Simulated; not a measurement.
## Bands, cutoff and cost in G0W0 for SrZrS3 (Pnma)

Wanted: a G0W0 gap for SrZrS3 (Pnma) that is converged in bands and cutoff, or an estimate of the limit.

Main program and level: unnamed code; G0W0 on LDA, plane waves, PAW.

## 1. Set-up

It takes space group Pnma (No. 62, orthorhombic). Conventional cell: a = 8.504 Å, b = 3.820 Å, c = 13.917 Å, α = 90.00°, β = 90.00°, γ = 90.00°. Sr has 9 S at 3.03 to 3.75 Å nearest. Zr has 6 S at 2.45 to 2.62 Å nearest. Nearest to S lie 2 Zr at 2.56 Å and 3 Sr at 3.11 to 3.35 Å. Nearest to S lie 1 Zr at 2.45 Å and 4 Sr at 3.03 to 3.08 Å. Nearest to S lie 3 Zr at 2.58 to 2.62 Å and 2 Sr at 3.05 to 3.75 Å. Farther neighbours and most contacts between anions are not listed.

Geometry: measured lattice cell, ions relaxed with LDA; the structure entry is the Materials Project's. The runs that relaxed it are not among those shown. The default PAW set here is soft_2. Its files were made with PBE.

## 2. 221 empty bands, screening to 36 eV

G0W0 replaces the xc potential by the self-energy, built once from these orbitals. Only a window of levels is corrected, while the sums run over the empty bands that the input names.

input.yaml reads:

```yaml
crystal:
  lattice:
    - [8.504, 0.0, 0.0]
    - [0.0, 3.82, 0.0]
    - [0.0, 0.0, 13.917]
  atoms:
    - { symbol: Sr, position: [0.0639569383, 0.25, 0.1809669861] }
    - { symbol: Sr, position: [0.9360430617, 0.75, 0.8190330139] }
    - { symbol: Sr, position: [0.5639569383, 0.25, 0.3190330139] }
    - { symbol: Sr, position: [0.4360430617, 0.75, 0.6809669861] }
    - { symbol: Zr, position: [0.6733195468, 0.75, 0.0554089213] }
    - { symbol: Zr, position: [0.1733195468, 0.75, 0.4445910787] }
    - { symbol: Zr, position: [0.8266804532, 0.25, 0.5554089213] }
    - { symbol: Zr, position: [0.3266804532, 0.25, 0.9445910787] }
    - { symbol: S, position: [0.6626736242, 0.75, 0.4842720432] }
    - { symbol: S, position: [0.2073510717, 0.25, 0.7845789962] }
    - { symbol: S, position: [0.4866046753, 0.25, 0.1053468256] }
    - { symbol: S, position: [0.9866046753, 0.25, 0.3946531744] }
    - { symbol: S, position: [0.3373263758, 0.25, 0.5157279568] }
    - { symbol: S, position: [0.0133953247, 0.75, 0.6053468256] }
    - { symbol: S, position: [0.1626736242, 0.75, 0.0157279568] }
    - { symbol: S, position: [0.7073510717, 0.25, 0.7154210038] }
    - { symbol: S, position: [0.2926489283, 0.75, 0.2845789962] }
    - { symbol: S, position: [0.7926489283, 0.75, 0.2154210038] }
    - { symbol: S, position: [0.8373263758, 0.25, 0.9842720432] }
    - { symbol: S, position: [0.5133953247, 0.75, 0.8946531744] }
kpoints:
  mp_grid: { grid: [2, 4, 2] }
hamiltonian:
  xc: lda
scf:
  occupations: { method: fixed }
gw:
  n_empty_bands: 221
  ecut_chi: 36
  qp_bands: [v2, c2]
  qp_kpoints: band_edges
  screening: { model: contour_deformation }
```

Command:

```
$ dft run input.yaml --threads 32 --pin off --max-ram 129024MiB --backend cuda --events-out ev --progress --plain --runs-dir out --devices 1 --max-vram 157GiB  # rebuilt from the run's record
```

Numbers of over 12 decimals in the logs are rounded to 6 here.

Log:

```text
GPUs: using 1 of 1 available (devices: 1).
Engine: dft, aarch64-unknown-linux-gnu
Pseudopotentials: kind: paw
Pseudopotential: Sr, paw, valence charge 10, recommended cutoff 420 eV (normal), Sr.paw
Pseudopotential: Zr, paw, valence charge 12, recommended cutoff 420 eV (normal), Zr.paw
Pseudopotential: S, paw, valence charge 6, recommended cutoff 420 eV (normal), S.paw
Functional definition: SPW92
  exchange = slater_x
  correlation = pw_c
device memory: the entry about to start is reckoned to put 13.6 GiB on a device that reports 182.5 GiB free (of which the cap on the GPU budget leaves the run 157.0 GiB)
GPU FFT provider: cuFFT
GPU libraries: cuBLAS 13.8.1, cuFFT 12.4.0, cuSOLVER 12.3.2
GPU matrix products: emulated (plane waves: as basis.precision tells), large ones in fixed point in workspaces of 1.00 GiB
Crystal: 20 atoms, lattice volume = 452.098 Å³
Basis set: ecut = 420 eV, 8843 PW (Γ)
Bands: 100, of which v1, the nominal top of the filled ones, is band 80 counted from 1 (79 counted from 0)
Symmetry: 8 space group operations
Space group: Pnma (ITA 62), of the structure as read, at distance tolerance 7.7e-5 Å
k-points: 12 of 16
Non-local potential: Sr, projectors of the file, l = 0: 3, l = 1: 2, l = 2: 2
Non-local potential: Zr, projectors of the file, l = 0: 3, l = 1: 2, l = 2: 2, l = 3: 2
Non-local potential: S, projectors of the file, l = 0: 2, l = 1: 2, l = 2: 2
PAW form: soft (Blöchl's): semilocal exchange-correlation on the pseudo side does not see the compensation charge
PAW frozen core: Sr, regenerated for the run's functional, and the local potential with it (the file was generated under x = pbe(κ = 0.804, μ = 0.219515), c = pbe(β = 0.066725))
PAW frozen core: Zr, regenerated for the run's functional, and the local potential with it (the file was generated under x = pbe(κ = 0.804, μ = 0.219515), c = pbe(β = 0.066725))
PAW frozen core: S, regenerated for the run's functional, and the local potential with it (the file was generated under x = pbe(κ = 0.804, μ = 0.219515), c = pbe(β = 0.066725))
PAW one-centre angular grid: Sr, 110 points (default); XC on 64 Gauss nodes
PAW one-centre angular grid: Zr, 590 points (default); XC on 64 Gauss nodes
PAW one-centre angular grid: S, 110 points (default); XC on 64 Gauss nodes
Initial density: superposition of atomic densities (neutral atoms: chi_scale 0, normalization atom), corrected by the library's trained network
Initial wavefunctions: pseudopotential atomic-orbital guess
GPU buffer pool allocated for 155520 grid points (all kernels)
GPU transforms: local potential and band sums: pruned to the plane-wave sphere, on 60×25×96
Functional: x = slater, c = lda
SCF iter   1: F=—  HF=-40559.130774 eV  |F-HF|=—  |Δ(HF+E_count)|=         —  Δρ=6.08e-3  dr2=1.85e-1  ethr=1.77e-3  ⟨swp⟩=5.1  Hψ=4646  notcnv=0  defer=206
preconditioner: auto → Resta (q_TF=auto, 2.295 Å⁻¹)  ε∞=4.7  [insulator: Δε(μ)=0.291 eV  Ē_g=9.986 eV  n_scr=102 (ndim 8)  ℏωp=19.1 eV  f_vac=0.000  ε∞_Penn≈4.7]
SCF iter   2: F=—  HF=-40559.095129 eV  |F-HF|=—  |Δ(HF+E_count)|=   3.56e-2  Δρ=2.92e-3  dr2=3.42e-2  ethr=1.16e-4  ⟨swp⟩=2.0  Hψ=1812  notcnv=0  defer=212
SCF iter   3: F=—  HF=-40559.087646 eV  |F-HF|=—  |Δ(HF+E_count)|=   7.48e-3  Δρ=1.24e-3  dr2=7.04e-3  ethr=2.14e-5  ⟨swp⟩=3.0  Hψ=1478  notcnv=0  defer=212
SCF iter   4: F=—  HF=-40559.086049 eV  |F-HF|=—  |Δ(HF+E_count)|=   1.60e-3  Δρ=1.77e-4  dr2=1.58e-4  ethr=4.40e-6  ⟨swp⟩=2.1  Hψ=1512  notcnv=0  defer=212
SCF iter   5: F=—  HF=-40559.086030 eV  |F-HF|=—  |Δ(HF+E_count)|=   1.87e-5  Δρ=5.19e-5  dr2=1.91e-5  ethr=9.89e-8  ⟨swp⟩=2.0  Hψ=1967  notcnv=0  defer=202
SCF iter   6: F=—  HF=-40559.086028 eV  |F-HF|=—  |Δ(HF+E_count)|=   1.97e-6  Δρ=1.53e-5  dr2=1.59e-6  ethr=1.19e-8  ⟨swp⟩=2.0  Hψ=1569  notcnv=0  defer=192
SCF iter   7: F=—  HF=-40559.086028 eV  |F-HF|=—  |Δ(HF+E_count)|=   1.02e-7  Δρ=4.00e-6  dr2=1.43e-7  ethr=9.92e-10  ⟨swp⟩=2.0  Hψ=1557  notcnv=0  defer=192
SCF iter   8: F=-40559.086028 eV  HF=-40559.086028 eV  |F-HF|=4.29e-9  |Δ(HF+E_count)|=   1.31e-8  Δρ=1.33e-6  dr2=1.01e-8  ethr=6.25e-11  ⟨swp⟩=14.8  Hψ=6383  notcnv=0
SCF 1 converged in 8 iterations: F = -40559.086028 eV  dr2 = 1.01e-8
  greatest PAW one-centre occupation: 0.997 electrons in one spin orbital (limit 2), on the Zr atom at site 7 (counted from 0), in its partial waves of l = 0
device memory: the entry about to start is reckoned to put 16.3 GiB (of the 17.1 GiB reckoned in all, the device holds 0.8 GiB already) on a device that reports 181.7 GiB free (of which the cap on the GPU budget leaves the run 156.2 GiB)
NSCF: frozen V_eff on 12 k-points
the band table was solved once the SCF had ended and its energy, with any forces and stress, was formed, with the checks that follow a solve (4783 applications of the Hamiltonian). They found nothing against the state; the energy, forces and stress were not computed again (output.eigenvalues in the input reference)
device memory: the entry about to start is reckoned to put 16.0 GiB on a device that reports 182.5 GiB free (of which the cap on the GPU budget leaves the run 157.0 GiB)
NSCF: frozen V_eff on 12 k-points
G₀W₀ screening: q 1/12
[... further progress lines ...]
SCF converged after 8 iterations
Free energy (F): -40559.086028 eV
Harris-Foulkes:  -40559.086028 eV  (|F-HF|=4.29e-9)
Internal energy: -40559.086028 eV  (E = F + TS)
E sigma→0 (E₀):  -40559.086028 eV
Fermi energy:    7.930449 eV
--- Per-component energies (eV) ---
  E_band       = -910.630069
  E_kinetic    = 3607.004719
  E_local      = -7336.296358  (includes V_loc(G=0)·N_el)
  E_nonlocal   = 1502.964643
  E_hartree    = 2179.964443
  E_xc         = -2492.632933
  E_vxc        = -2474.461128  (∫ρ·V_xc dr)
  E_paw        = -28607.786808  (= ΣΔE_a)
  E_vpaw       = -569.772075  (= ΣTr[D̂ρ^β])
  E_aug_tail   = 0.000101  (compensation charges beyond the density's cutoff)
  E_ewald      = -9416.800351
  E_core_change = 4.496516  (= ΣΔE_core)
  E_smearing   = -0.000000  (= −TS)
  E_closure    = 0.000000  (closes the sum)
  Σ components = -40559.086028   (vs F -40559.086028, Δ=0.00e0)
--- Band table (eV; the first three rows and the last of 12) ---
[... rows of the band table ...]
--- G₀W₀: contour deformation, 7 samples at zero and on the imaginary axis and 1 off it, 16 q-points, 221 empty bands' worth ---
  eigenvalues of the whole cell's RPA ε∞ on this k-mesh (on a slab, of 1 + 4πα/V) = 7.2507, 7.5421, 10.7027; static W/v taken at q = 0 is 0.109124
  bands read: the sum over 301 bands ends inside a degenerate multiplet in 10 slots, whose members it reads at an even weight; the widest, k=10: bands 301 to 304 (counted from 1) at 1/4 each
  gw.qp_kpoints: band_edges: 7 of 12 stored k-points solved, in 1 pass; an edge of the gap read off the rows below is read off those points alone
    valence top: of the k-points left out ik 2 came nearest to being solved in a further pass, in band 80 (counted from 1, as in the quasiparticle table): it holds the edge there only if its correction is more favourable than any solved in that band by at least 0.734 eV; those differ by 0.149 eV
    conduction bottom: of the k-points left out ik 2 came nearest to being solved in a further pass, in band 81 (counted from 1, as in the quasiparticle table): it holds the edge there only if its correction is more favourable than any solved in that band by at least 1.034 eV; those differ by 0.178 eV
    ik  band        ε_KS         Σx   Σc(E_QP)       V_xc       Z   E_QP_lin       E_QP  E_QP is
     0    79      7.7069   -17.7112     2.3840   -15.6203  0.7509     7.9983     8.0000  root
     0    80      7.9304   -18.0322     2.3401   -16.0246  0.7553     8.2610     8.2629  root
     0    81      8.3034    -8.6500    -3.7135   -13.5006  0.7707     9.4713     9.4405  root
     0    82      8.6335    -9.6807    -3.7115   -14.5686  0.7604     9.8404     9.8100  root
     1    79      7.8108   -17.8220     2.3355   -15.8032  0.7534     8.1257     8.1275  root
     1    80      7.8108   -17.8220     2.3355   -15.8032  0.7534     8.1257     8.1275  root
     1    81      8.4491    -9.0693    -3.7317   -13.9613  0.7666     9.6402     9.6095  root
     1    82      8.4491    -9.0693    -3.7317   -13.9613  0.7666     9.6402     9.6095  root
     4    79      6.8240   -18.1097     2.7628   -15.5320  0.7452     7.0082     7.0091  root
     4    80      6.8240   -18.1097     2.7628   -15.5320  0.7452     7.0082     7.0091  root
     4    81      9.2262    -9.8826    -3.8880   -15.0360  0.7606    10.5351    10.4916  root
     4    82      9.2262    -9.8826    -3.8880   -15.0360  0.7606    10.5351    10.4916  root
     5    79      6.8678   -17.7242     2.6817   -15.2261  0.7427     7.0505     7.0514  root
     5    80      6.8678   -17.7242     2.6817   -15.2261  0.7427     7.0505     7.0514  root
     5    81      9.3178    -9.8782    -3.9978   -15.1688  0.7591    10.6566    10.6107  root
     5    82      9.3178    -9.8782    -3.9978   -15.1688  0.7591    10.6566    10.6107  root
     6    79      7.1470   -17.8609     2.4624   -15.6560  0.7526     7.4032     7.4045  root
     6    80      7.1470   -17.8609     2.4624   -15.6560  0.7526     7.4032     7.4045  root
     6    81      8.8337    -9.3610    -4.0317   -14.6392  0.7594    10.1178    10.0802  root
     6    82      8.8337    -9.3610    -4.0317   -14.6392  0.7594    10.1178    10.0802  root
     7    79      7.3289   -18.1595     2.5417   -15.8751  0.7550     7.5849     7.5862  root
     7    80      7.3289   -18.1595     2.5417   -15.8751  0.7550     7.5849     7.5862  root
     7    81      8.8835    -9.5710    -4.0439   -14.8737  0.7564    10.1778    10.1424  root
     7    82      8.8835    -9.5710    -4.0439   -14.8737  0.7564    10.1778    10.1424  root
     8    79      7.2068   -17.8792     2.5467   -15.5653  0.7509     7.4386     7.4397  root
     8    80      7.2068   -17.8792     2.5467   -15.5653  0.7509     7.4386     7.4397  root
     8    81      9.3826   -10.0139    -4.0576   -15.3861  0.7573    10.7431    10.6973  root
     8    82      9.3826   -10.0139    -4.0576   -15.3861  0.7573    10.7431    10.6973  root
```

The job ended after 8.2 s (1 × NVIDIA GB200 with 32 threads of Arm Neoverse V2, shared host; peak memory 2.1 GiB; 22 s of CPU time).

This step gave:

| Property | Result |
| --- | --- |
| bands summed | 301 |
| RPA ε∞ on this mesh (eigenvalues) | 7.251, 7.542, 10.70 |
| plane waves in the screening matrix | 207 |
| q-points in the mesh | 16 |
| G0W0 gap on the mesh | 1.178 eV |
| k of the valence top | 0, 0, 0 |
| k of the conduction bottom | 0, 0, 0 |
| starting gap on the mesh | 0.3730 eV |
| Z at the valence top | 0.7553 |
| Z at the conduction bottom | 0.7707 |
| least direct G0W0 gap on the computed points | 1.178 eV |

The gap on the mesh goes from 0.37 eV to 1.18 eV, a correction of +0.80 eV. Between the two edge states, bare exchange in place of the xc potential would open the gap by 6.86 eV, and correlation takes back 6.05 eV.

## 3. 627 empty bands, screening to 72 eV

Bands and screening cutoff are moved together, since each hides the error of the other.

Edit input.yaml of step 2 so:

```diff
@@ -33,4 +33,4 @@
 gw:
-  n_empty_bands: 221
-  ecut_chi: 36
+  n_empty_bands: 627
+  ecut_chi: 72
   qp_bands: [v2, c2]
```

Log:

```text
GPUs: using 1 of 1 available (devices: 1).
[...]
GPU FFT provider: cuFFT
GPU libraries: cuBLAS 13.8.1, cuFFT 12.4.0, cuSOLVER 12.3.2
[...]
Crystal: 20 atoms, lattice volume = 452.098 Å³
Basis set: ecut = 420 eV, 8843 PW (Γ)
Bands: 100, of which v1, the nominal top of the filled ones, is band 80 counted from 1 (79 counted from 0)
Symmetry: 8 space group operations
[...]
k-points: 12 of 16
[...]
GPU buffer pool allocated for 155520 grid points (all kernels)
[...]
SCF iter   1: F=—  HF=-40559.130774 eV  |F-HF|=—  |Δ(HF+E_count)|=         —  Δρ=6.08e-3  dr2=1.85e-1  ethr=1.77e-3  ⟨swp⟩=5.1  Hψ=4646  notcnv=0  defer=206
[...]
SCF iter   8: F=-40559.086028 eV  HF=-40559.086028 eV  |F-HF|=4.29e-9  |Δ(HF+E_count)|=   1.31e-8  Δρ=1.33e-6  dr2=1.01e-8  ethr=6.25e-11  ⟨swp⟩=14.8  Hψ=6383  notcnv=0
SCF 1 converged in 8 iterations: F = -40559.086028 eV  dr2 = 1.01e-8
[...]
NSCF: frozen V_eff on 12 k-points
[...]
G₀W₀ screening: q 1/12
[... further progress lines ...]
SCF converged after 8 iterations
Free energy (F): -40559.086028 eV
[...]
Internal energy: -40559.086028 eV  (E = F + TS)
E sigma→0 (E₀):  -40559.086028 eV
Fermi energy:    7.930449 eV
[...]
--- Band table (eV; the first three rows and the last of 12) ---
[... rows of the band table ...]
[...]
0    79      7.7069   -17.7112     1.9870   -15.6203  0.7398     7.6028     7.6030  root
     0    80      7.9304   -18.0322     1.9235   -16.0246  0.7440     7.8462     7.8464  root
     0    81      8.3034    -8.6500    -4.0859   -13.5006  0.7640     9.0803     9.0680  root
     0    82      8.6335    -9.6807    -4.1172   -14.5686  0.7524     9.4172     9.4042  root
     1    79      7.8108   -17.8220     1.9287   -15.8032  0.7422     7.7206     7.7208  root
     1    80      7.8108   -17.8220     1.9287   -15.8032  0.7422     7.7206     7.7208  root
     1    81      8.4491    -9.0693    -4.1200   -13.9613  0.7594     9.2345     9.2211  root
     1    82      8.4491    -9.0693    -4.1200   -13.9613  0.7594     9.2345     9.2211  root
[...]
8    79      7.2068   -17.8792     2.1619   -15.5653  0.7405     7.0543     7.0548  root
     8    80      7.2068   -17.8792     2.1619   -15.5653  0.7405     7.0543     7.0548  root
     8    81      9.3826   -10.0139    -4.4976   -15.3861  0.7487    10.2773    10.2572  root
     8    82      9.3826   -10.0139    -4.4976   -15.3861  0.7487    10.2773    10.2572  root
```

Wall time 18 s (1 × NVIDIA GB200 with 32 threads); peak memory 3.8 GiB.

Numbers from this step:

- bands summed: 707
- RPA ε∞ on this mesh (eigenvalues): 7.171, 7.464, 10.57
- plane waves in the screening matrix: 641
- q-points in the mesh: 16
- G0W0 gap on the mesh: 1.222 eV
- k of the valence top: 0, 0, 0
- k of the conduction bottom: 0, 0, 0
- starting gap on the mesh: 0.3730 eV
- Z at the valence top: 0.7440
- Z at the conduction bottom: 0.7640
- least direct G0W0 gap on the computed points: 1.222 eV

Against the run with 2×4×2 mesh, 221 empty bands, screening to 36 eV, the gap moves by +0.04 eV.

## 4. 1349 empty bands, screening to 120 eV

Edit input.yaml of step 3 so:

```diff
@@ -33,4 +33,4 @@
 gw:
-  n_empty_bands: 627
-  ecut_chi: 72
+  n_empty_bands: 1349
+  ecut_chi: 120.0
   qp_bands: [v2, c2]
```

Log:

```text
GPUs: using 1 of 1 available (devices: 1).
[...]
GPU FFT provider: cuFFT
GPU libraries: cuBLAS 13.8.1, cuFFT 12.4.0, cuSOLVER 12.3.2
[...]
Crystal: 20 atoms, lattice volume = 452.098 Å³
Basis set: ecut = 420 eV, 8843 PW (Γ)
Bands: 100, of which v1, the nominal top of the filled ones, is band 80 counted from 1 (79 counted from 0)
Symmetry: 8 space group operations
[...]
k-points: 12 of 16
[...]
1    82      8.4491    -9.0693    -4.2938   -13.9613  0.7568     9.0556     9.0474  root
[...]
8    79      7.2068   -17.8792     1.9072   -15.5653  0.7367     6.7961     6.8002  root
     8    80      7.2068   -17.8792     1.9072   -15.5653  0.7367     6.7961     6.8002  root
     8    81      9.3826   -10.0139    -4.6975   -15.3861  0.7456    10.0692    10.0573  root
     8    82      9.3826   -10.0139    -4.6975   -15.3861  0.7456    10.0692    10.0573  root
[key lines of the parts left out:]
SCF converged after 8 iterations
Free energy (F): -40559.086028 eV
Fermi energy:    7.930449 eV
```

Elapsed: 51 s, on 1 × NVIDIA GB200 with 32 threads; peak memory 7.6 GiB.

This step gave:

* bands summed: 1429
* RPA ε∞ on this mesh (eigenvalues): 7.158, 7.453, 10.56
* plane waves in the screening matrix: 1349
* G0W0 gap on the mesh: 1.332 eV
* k of the valence top: 0, 0, 0
* k of the conduction bottom: 0, 0, 0
* starting gap on the mesh: 0.3730 eV
* least direct G0W0 gap on the computed points: 1.332 eV

Against the run with 2×4×2 mesh, 627 empty bands, screening to 72 eV, the gap moves by +0.11 eV.

[end of part 1 of 2]

[Paths, hosts, dates, memory and timing lines, banners, echoed tables and standing remarks are left out of the program output.]

[Logs are printed without paths, hosts, clocks, repeated set-up lines and the standing remarks that a program may print on its own settings, such as how far it seeks lower states.]

[Runs of the session that timed out or met a known fault of the program may be left out.]

[Cells called generated may have been cut or substituted from an entry of the Crystallography Open Database or the Materials Project.]

[Hosts, paths, dates, database ids (printed as entryN), source tags and the programs' standing remarks are cut or masked in the printed files.]
